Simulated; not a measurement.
**Mg_Si (−2) in a 108-atom cell of SiC (P6_3mc)**

Wanted: the geometry of Mg_Si at charge −2 in SiC (P6_3mc), and the states that it brings. We take a cell of 108 host atoms with 1 Si taken out and 1 Mg put in.

Calculated with an electronic-structure code; plane-wave PAW DFT, r2SCAN; relaxation and single points of a defect supercell at fixed charge in a uniform background.

### 1. The starting structure

The cell holds 108 atoms: 53 Si, 54 C and 1 Mg. Its edges and angles: a = 9.236 Å, b = 9.236 Å, c = 15.108 Å, α = 90.0°, β = 90.0°, γ = 120.0°. It derives from SiC (space group P6_3mc). Nearest the centre at fractional (0.667, 0.667, 0.500): Mg101 at 0.00 Å, C71 at 1.89 Å, C107 at 1.89 Å, C59 at 1.89 Å, C104 at 1.89 Å, Si77 at 3.08 Å, Si53 at 3.08 Å, Si5 at 3.08 Å. The cell carries charge −2.

Known beforehand: the electronic dielectric constant, (7.09, 7.09, 7.35), and the static one, (10.43, 10.43, 10.95), computed on the host (DFPT, PBEsol, on the r2SCAN cell), and a cell off the functional's own equilibrium shifts the ionic part.

The cell's shortest repeat is 9.2 Å.

### 2. Relaxing the atoms, r2SCAN

Random displacements of about 0.05 Å break the site symmetry at the start, so that the relaxation can reach a distorted minimum if there is one. Forces are taken at one point at (¼, ¼, ¼). The cell holds 2 electrons more than the neutral one, with a uniform background that keeps it neutral on the whole.

File qm2.relax/input.yaml:

```yaml
crystal:
  lattice:
    - [3.07866498, 0.0, 0.0]
    - [-1.53933249, 2.66620208, 0.0]
    - [0.0, 0.0, 15.1078644]
  atoms:
    - { symbol: Si, position: [0.33333333, 0.66666667, 0.8329854] }
    - { symbol: Si, position: [0.66666667, 0.33333333, 0.3329854] }
    - { symbol: Si, position: [0.66666667, 0.33333333, 0.66650102] }
    - { symbol: Si, position: [0.33333333, 0.66666667, 0.16650102] }
    - { symbol: Si, position: [0.0, 0.0, 0.49972248] }
    - { symbol: Si, position: [0.0, 0.0, 0.99972248] }
    - { symbol: C, position: [0.0, 0.0, 0.87436694] }
    - { symbol: C, position: [0.0, 0.0, 0.37436694] }
    - { symbol: C, position: [0.33333333, 0.66666667, 0.70799668] }
    - { symbol: C, position: [0.66666667, 0.33333333, 0.20799668] }
    - { symbol: C, position: [0.66666667, 0.33333333, 0.54152848] }
    - { symbol: C, position: [0.33333333, 0.66666667, 0.04152848] }
  supercell: [3, 3, 1]
  defects: [{ substitution: { at: 100, symbol: Mg } }]
total_charge: -2
basis:
  ecutwfc: 500
  xc_grid: 2
hamiltonian:
  xc: r2scan
  pseudopotentials: { kind: paw, paw: { folder: soft_1 } }
kpoints:
  mp_grid: { grid: [1, 1, 1], shift: [0.25, 0.25, 0.25] }
scf:
  occupations: { method: fixed }
  max_iter: 80
output:
  forces: true
  charged_corrections:
    epsilon: [7.09, 7.09, 7.35]
    static_epsilon: [10.43, 10.43, 10.95]
relax:
  f_tol: 0.02
  max_steps: 80
  random_displacement: { amplitude: 0.05, seed: 2738 }
checkpoint:
  write: "../qm2.relax.run"
  compress: false
  write_wavefunctions: true
  write_every: 100000
```

On the command line:

```bash
$ dft run input.yaml --threads 4 --pin off --max-ram 15073MiB --backend cpu --events-out ev --progress --plain --runs-dir out
```

Numbers of over 12 decimals in the logs are rounded to 6 here.

Log:

```text
[... repeated set-up lines and file paths are left out, and long positions are rounded to six places ...]
Engine: dft, x86_64-unknown-linux-gnu
Pseudopotentials: kind: paw
Pseudopotential: Si, paw, valence charge 4, recommended cutoff 500 eV (meta_gga), soft_1/Si.paw
Pseudopotential: C, paw, valence charge 4, recommended cutoff 500 eV (meta_gga), soft_1/C.paw
Pseudopotential: Mg, paw, valence charge 10, recommended cutoff 500 eV (meta_gga), soft_1/Mg.paw
Functional definition: r2SCAN
  parameter k0 = 0.174
  parameter k1 = 0.065
  parameter a1 = 4.9479
  exchange = r2scan_x(k0 = k0, k1 = k1, a1 = a1)
  correlation = r2scan_c
Crystal: 108 atoms, lattice volume = 1116.095 Å³
Basis set: ecut = 500 eV, 28399 PW (Γ), exchange–correlation on 144×144×240 points (8 copies of the dense FFT grid, shifted against one another)
Bands: 328, of which v1, the nominal top of the filled ones, is band 220 counted from 1 (219 counted from 0)
Symmetry: 1 space group operations
k-points: 1
Non-local potential: Si, projectors of the file, l = 0: 2, l = 1: 2, l = 2: 1
Non-local potential: C, projectors of the file, l = 0: 2, l = 1: 2, l = 2: 1
Non-local potential: Mg, projectors of the file, l = 0: 3, l = 1: 2, l = 2: 1
PAW form: soft (Blöchl's): semilocal exchange-correlation on the pseudo side does not see the compensation charge
PAW frozen core: Si, regenerated for the run's functional (the file was generated under x = pbe(κ = 0.804, μ = 0.219515), c = pbe(β = 0.066725))
PAW frozen core: C, regenerated for the run's functional (the file was generated under x = pbe(κ = 0.804, μ = 0.219515), c = pbe(β = 0.066725))
PAW frozen core: Mg, regenerated for the run's functional (the file was generated under x = pbe(κ = 0.804, μ = 0.219515), c = pbe(β = 0.066725))
PAW one-centre angular grid: Si, 302 points (default); XC on 160 Gauss nodes
PAW one-centre angular grid: C, 302 points (default); XC on 219 of its mesh's 2255 points in the sphere
PAW one-centre angular grid: Mg, 302 points (default); XC on 224 Gauss nodes
Initial density: superposition of atomic densities (chi_scale 0.1, normalization cell, long waves kept (reshape's long-wave potential 0.30 eV rms))
Initial wavefunctions: pseudopotential atomic-orbital guess
Functional: x = r2scan, c = r2scan; τ floored in thin density (d = 2e-4 eV/Å³)
SCF iter   1: F=—  HF=-49453.795547 eV  |F-HF|=—  |Δ(HF+E_count)|=         —  Δρ=1.32e-1  dr2=2.54e2  dr2_τ=2.79e1  ethr=3.10e-3  ⟨swp⟩=5.0  Hψ=1116  notcnv=0  defer=106
preconditioner: auto → Resta (q_TF=auto, 2.336 Å⁻¹)  ε∞=3.9  [insulator: Δε(μ)=4.151 eV  Ē_g=13.654 eV  n_scr=244 (ndim 8)  ℏωp=23.1 eV  f_vac=0.000  ε∞_Penn≈3.9]
SCF iter   2: F=—  HF=-49391.670494 eV  |F-HF|=—  |Δ(HF+E_count)|=    6.21e1  Δρ=4.87e-2  dr2=2.61e1  dr2_τ=2.80e0  ethr=3.10e-3  ⟨swp⟩=3.0  Hψ=684  notcnv=0  defer=103
SCF iter   3: F=—  HF=-49392.932271 eV  |F-HF|=—  |Δ(HF+E_count)|=    1.26e0  Δρ=1.88e-2  dr2=2.61e0  dr2_τ=8.68e-2  ethr=3.10e-3  ⟨swp⟩=2.0  Hψ=503  notcnv=0  defer=104
SCF iter   4: F=—  HF=-49393.431450 eV  |F-HF|=—  |Δ(HF+E_count)|=   4.99e-1  Δρ=1.77e-3  dr2=6.47e-2  dr2_τ=3.14e-3  ethr=5.93e-4  ⟨swp⟩=3.0  Hψ=554  notcnv=0  defer=106
SCF iter   5: F=—  HF=-49393.430860 eV  |F-HF|=—  |Δ(HF+E_count)|=   5.90e-4  Δρ=6.67e-4  dr2=4.50e-3  dr2_τ=3.98e-4  ethr=1.47e-5  ⟨swp⟩=4.0  Hψ=354  notcnv=0  defer=106
SCF iter   6: F=—  HF=-49393.431541 eV  |F-HF|=—  |Δ(HF+E_count)|=   6.81e-4  Δρ=2.08e-4  dr2=4.67e-4  dr2_τ=5.49e-5  ethr=1.02e-6  ⟨swp⟩=2.0  Hψ=496  notcnv=0  defer=106
SCF iter   7: F=—  HF=-49393.431644 eV  |F-HF|=—  |Δ(HF+E_count)|=   1.03e-4  Δρ=5.42e-5  dr2=4.59e-5  dr2_τ=3.42e-6  ethr=1.06e-7  ⟨swp⟩=2.0  Hψ=441  notcnv=0  defer=106
SCF iter   8: F=-49393.431644 eV  HF=-49393.431645 eV  |F-HF|=7.75e-7  |Δ(HF+E_count)|=   1.09e-6  Δρ=1.39e-5  dr2=2.73e-6  dr2_τ=1.99e-7  ethr=2.27e-9  ⟨swp⟩=5.0  Hψ=949  notcnv=0
SCF 1 converged in 8 iterations: F = -49393.431644 eV  dr2 = 2.73e-6
  greatest PAW one-centre occupation: 1.000 electrons in one spin orbital (limit 2), on the Mg atom at site 100 (counted from 0), in its partial waves of l = 0
relax step   1: F+E_penalty+E_count = -49393.43164417 eV  Δ(F+E_penalty+E_count) = +0.000e0 eV  max|allowed force component| = 4.592e0 eV/Å  Δτ_max = 0.0000 Å  (8 SCF iters, dr2 threshold 1.00e-5 eV, accepted)
[... the SCF cycles and remarks between the steps are left out from here to the last step ...]
relax step   2: F+E_penalty+E_count = -49397.86528935 eV  Δ(F+E_penalty+E_count) = -4.434e0 eV  max|allowed force component| = 2.211e0 eV/Å  Δτ_max = 0.1189 Å  (6 SCF iters, dr2 threshold 1.00e-4 eV, accepted)
relax step   3: F+E_penalty+E_count = -49399.20823040 eV  Δ(F+E_penalty+E_count) = -1.343e0 eV  max|allowed force component| = 1.522e-1 eV/Å  Δτ_max = 0.0890 Å  (5 SCF iters, dr2 threshold 1.00e-4 eV, accepted)
relax step   4: F+E_penalty+E_count = -49399.19351142 eV  Δ(F+E_penalty+E_count) = +1.472e-2 eV  max|allowed force component| = 2.932e-1 eV/Å  Δτ_max = 0.0148 Å  (5 SCF iters, dr2 threshold 1.45e-6 eV, rejected (line search))
relax step   5: F+E_penalty+E_count = -49399.21670177 eV  Δ(F+E_penalty+E_count) = -8.471e-3 eV  max|allowed force component| = 2.858e-2 eV/Å  Δτ_max = 0.0072 Å  (6 SCF iters, accepted)
SCF iter   1: F=—  HF=-49399.217459 eV  |F-HF|=—  |Δ(HF+E_count)|=         —  Δρ=1.64e-4  dr2=2.99e-4  dr2_τ=3.78e-4  ethr=2.00e-6  ⟨swp⟩=5.0  Hψ=571  notcnv=0  defer=106
SCF iter   2: F=—  HF=-49399.217463 eV  |F-HF|=—  |Δ(HF+E_count)|=   3.51e-6  Δρ=9.44e-5  dr2=8.62e-5  dr2_τ=9.98e-7  ethr=6.80e-8  ⟨swp⟩=2.0  Hψ=553  notcnv=0  defer=106
SCF iter   3: F=—  HF=-49399.216995 eV  |F-HF|=—  |Δ(HF+E_count)|=   4.68e-4  Δρ=1.30e-5  dr2=1.11e-6  dr2_τ=2.23e-7  ethr=1.96e-8  ⟨swp⟩=2.0  Hψ=445  notcnv=0  defer=103
SCF iter   4: F=—  HF=-49399.216995 eV  |F-HF|=—  |Δ(HF+E_count)|=   5.79e-7  Δρ=4.39e-6  dr2=1.27e-7  dr2_τ=7.19e-9  ethr=2.27e-11  ⟨swp⟩=5.0  Hψ=1113  notcnv=0
SCF iter   5: F=-49399.216995 eV  HF=-49399.216995 eV  |F-HF|=4.74e-9  |Δ(HF+E_count)|=   9.15e-8  Δρ=8.91e-7  dr2=1.06e-8  dr2_τ=1.44e-9  ethr=2.27e-11  ⟨swp⟩=4.0  Hψ=904  notcnv=0
SCF 6 converged in 5 iterations: F = -49399.216995 eV  dr2 = 1.06e-8
relax step   6: F+E_penalty+E_count = -49399.21699536 eV  Δ(F+E_penalty+E_count) = -2.936e-4 eV  max|allowed force component| = 1.018e-2 eV/Å  Δτ_max = 0.0028 Å  (5 SCF iters, accepted)
NSCF: frozen V_eff on 1 k-points
the band table was solved once a step of the walk had ended and its energy, with any forces and stress, was formed, with the checks that follow a solve (1739 applications of the Hamiltonian). They found nothing against the state; [...]
iter 1 solved again at ethr=2.42e-12 eV; its pass at ethr=3.10e-3 eV (dr2=1.07e-8 eV) is discarded
SCF iter   1: F=—  HF=-49399.216995 eV  |F-HF|=—  |Δ(HF+E_count)|=         —  Δρ=8.93e-7  dr2=1.07e-8  dr2_τ=1.44e-9  ethr=2.42e-12  ⟨swp⟩=1.0  Hψ=913  notcnv=0
SCF iter   2: F=-49399.216995 eV  HF=-49399.216995 eV  |F-HF|=5.53e-10  |Δ(HF+E_count)|=   1.11e-9  Δρ=3.46e-7  dr2=1.34e-9  dr2_τ=1.26e-10  ethr=2.42e-12  ⟨swp⟩=3.0  Hψ=729  notcnv=0
SCF 7 converged in 2 iterations: F = -49399.216995 eV  dr2 = 1.34e-9
NSCF: frozen V_eff on 1 k-points
the band table was solved once a step of the walk had ended and its energy, with any forces and stress, was formed, with the checks that follow a solve (1052 applications of the Hamiltonian). They found nothing against the state; [...]
SCF converged after 2 iterations
Free energy (F): -49399.216995 eV
Harris-Foulkes:  -49399.216995 eV  (|F-HF|=5.53e-10)
Internal energy: -49399.216995 eV  (E = F + TS)
E sigma→0 (E₀):  -49399.216995 eV
Fermi energy:    9.986247 eV
--- Per-component energies (eV) ---
  E_band       = 1059.524313
  E_kinetic    = 7283.751063
  E_local      = -7037.097020  (includes V_loc(G=0)·N_el)
  E_nonlocal   = 2562.022370
  E_hartree    = 2447.991727
  E_xc         = -5475.853268
  E_vxc        = -6383.272255  (∫ρ·V_xc dr)
  E_paw        = -33261.056040  (= ΣΔE_a)
  E_vpaw       = -559.842639  (= ΣTr[D̂ρ^β])
  E_aug_tail   = 0.000771  (compensation charges beyond the density's cutoff)
  E_vtau       = 297.978418  (kinetic-family band-sum trace: ∫τ·v_τ [+ j·A + Jᵃ·Aᵃ] dr)
  E_ewald      = -15913.561647
  E_core_change = -5.414952  (= ΣΔE_core)
  E_smearing   = -0.000000  (= −TS)
  E_closure    = 0.000000  (closes the sum)
  E_deformation_potential = -36.147289  (in the stress; not in F)
  Σ components = -49399.216995   (vs F -49399.216995, Δ=0.00e0)
--- Forces (eV/Å), atoms counted from 1 ---
  atom   1  Si    -0.00074697     0.00030734    -0.00034912
  atom   2  Si     0.00009387     0.00017718    -0.00034019
  [... 2 atoms left out ...]
  atom   5  Si    -0.00122922     0.00055441    -0.00078560
  [... 47 atoms left out ...]
  atom  53  Si    -0.00101673     0.00182412    -0.00061028
  [... 5 atoms left out ...]
  atom  59  C     -0.00148891    -0.00040503    -0.00301038
  [... 5 atoms left out ...]
  atom  65  Si     0.00097060    -0.00097476    -0.00038430
  [... 5 atoms left out ...]
  atom  71  C     -0.00058605    -0.00026115    -0.00295817
  [... 5 atoms left out ...]
  atom  77  Si     0.00140223    -0.00016299    -0.00014903
  [... 11 atoms left out ...]
  atom  89  Si     0.00018132     0.00111146     0.00059767
  [... 11 atoms left out ...]
  atom 101  Mg     0.00379585    -0.00056919     0.00954533
  [... 2 atoms left out ...]
  atom 104  C     -0.00068318     0.00004193    -0.00531112
  [... 2 atoms left out ...]
  atom 107  C     -0.00155205     0.00082102    -0.00231076
  [... 1 atom left out ...]
  max |Σ_I F_I| component: 6.54e-2 eV/Å
--- Charged-cell corrections in eV (Makov–Payne, q = -2.000 e, ε = [10.430, 10.430, 10.950]) ---
  F (periodic)     = -49399.216995  (uncorrected; the corrections below are reported, never added to it)
  E_corr1          = +0.666091  (monopole, q²α_M/2ε̄L, of the cell on which ε is isotropic)
  F Makov-Payne    = -49398.550905  (F + E_corr1; no measured alignment; for a localised charge, not one spread in a band: unchecked)
  no potential alignment in this run, which stands beside a crystal: run the host's input off dft write-host-input, and read the two finished runs by dft place-levels (neither reads a slab, a wire or a sheet, whose cell leaves a vacuum)
--- Band table (eV) ---
  k-point 0: bands = ["-65.4195", "-30.5445", "-30.5385", "-30.5351", [... 320 left out ...] "18.0784", "18.1400", "18.1818", "18.2054"]
--- Relaxed structure (6 steps of the walk, 5 accepted, 0 SCFs on fresh bases) ---
  F+E_penalty+E_count = -49399.21699536 eV   max|allowed force component| = 1.018e-2 eV/Å
  atoms:
    - { symbol: Si, position: [0.111705, 0.221868, 0.832131] }
    - { symbol: Si, position: [0.221694, 0.111958, 0.333664] }
    [... 2 atoms left out ...]
    - { symbol: Si, position: [-0.000140, -0.002434, 0.501016] }
    [... 47 atoms left out ...]
    - { symbol: Si, position: [0.336104, 0.333779, 0.501029] }
    [... 5 atoms left out ...]
    - { symbol: C, position: [0.545761, 0.425871, 0.545392] }
    [... 5 atoms left out ...]
    - { symbol: Si, position: [0.335948, 0.670588, 0.501051] }
    [... 5 atoms left out ...]
    - { symbol: C, position: [0.546094, 0.787627, 0.545430] }
    [... 5 atoms left out ...]
    - { symbol: Si, position: [0.663090, -0.002275, 0.501043] }
    [... 11 atoms left out ...]
    - { symbol: Si, position: [0.663166, 0.333729, 0.501031] }
    [... 11 atoms left out ...]
    - { symbol: Mg, position: [0.666273, 0.667306, 0.498534] }
    [... 2 atoms left out ...]
    - { symbol: C, position: [0.666111, 0.667559, 0.361627] }
    [... 2 atoms left out ...]
    - { symbol: C, position: [0.907793, 0.787940, 0.545380] }
    [... 1 atom left out ...]
```

Elapsed: 3.5 min, on 4 threads of Intel Xeon Platinum 8259CL at 2.50GHz (Skylake/Cascade Lake), shared host; peak memory 3.1 GiB.

The steps of the relaxation:

```
step  energy less that of the first step (eV)  largest force component (eV/Å)
   1                                   0.0000                          4.5915
   2                                  -4.4336                          2.2109
   3                                  -5.7766                          0.1522
   4                                  -5.7619                          0.2932
   5                                  -5.7851                          0.0286
   6                                  -5.7854                          0.0102
```

Relaxation step 4 was tried and not accepted.

The atoms that moved most (Å, from the sites as typed, ahead of the random displacement, the mean shift of all atoms taken out):

```
atom      dx      dy      dz  length
C104  -0.009   0.005  -0.191   0.191
 C71  -0.133   0.077   0.061   0.165
C107   0.128   0.080   0.060   0.162
 C59  -0.005  -0.150   0.060   0.162
Si29  -0.018   0.029   0.022   0.041
Si89  -0.034   0.002   0.022   0.040
Si65   0.006   0.030   0.022   0.037
Si77  -0.022  -0.020   0.022   0.037
```

The largest force component ends at 0.0102 eV/Å, within the tolerance of 0.02 eV/Å. The energy fell by 5.79 eV, counted from the randomly displaced start.

Neighbours of Mg101 at the end:

```
atom  distance (Å)
 C71         2.050
 C59         2.057
C107         2.057
C104         2.068
Si53         3.065
 Si5         3.066
Si65         3.066
Si77         3.067
Si89         3.067
Si62         3.067
Si29         3.067
Si50         3.068
Si98         3.068
Si63         3.081
Si99         3.088
Si51         3.089
```

[end of part 1 of 2]

[Logs are printed without paths, hosts, clocks, repeated set-up lines and the standing remarks that a program may print on its own settings, such as how far it seeks lower states.]

[Hosts, paths, dates, database ids (printed as entryN), source tags and the programs' standing remarks are cut or masked in the printed files.]

[A defect's name tells the site on which it was built; relaxed atoms can leave that site.]

[For some hosts the program warned that the k-mesh of the response run may be too coarse for force constants and the static dielectric constant; such warnings are not shown here.]
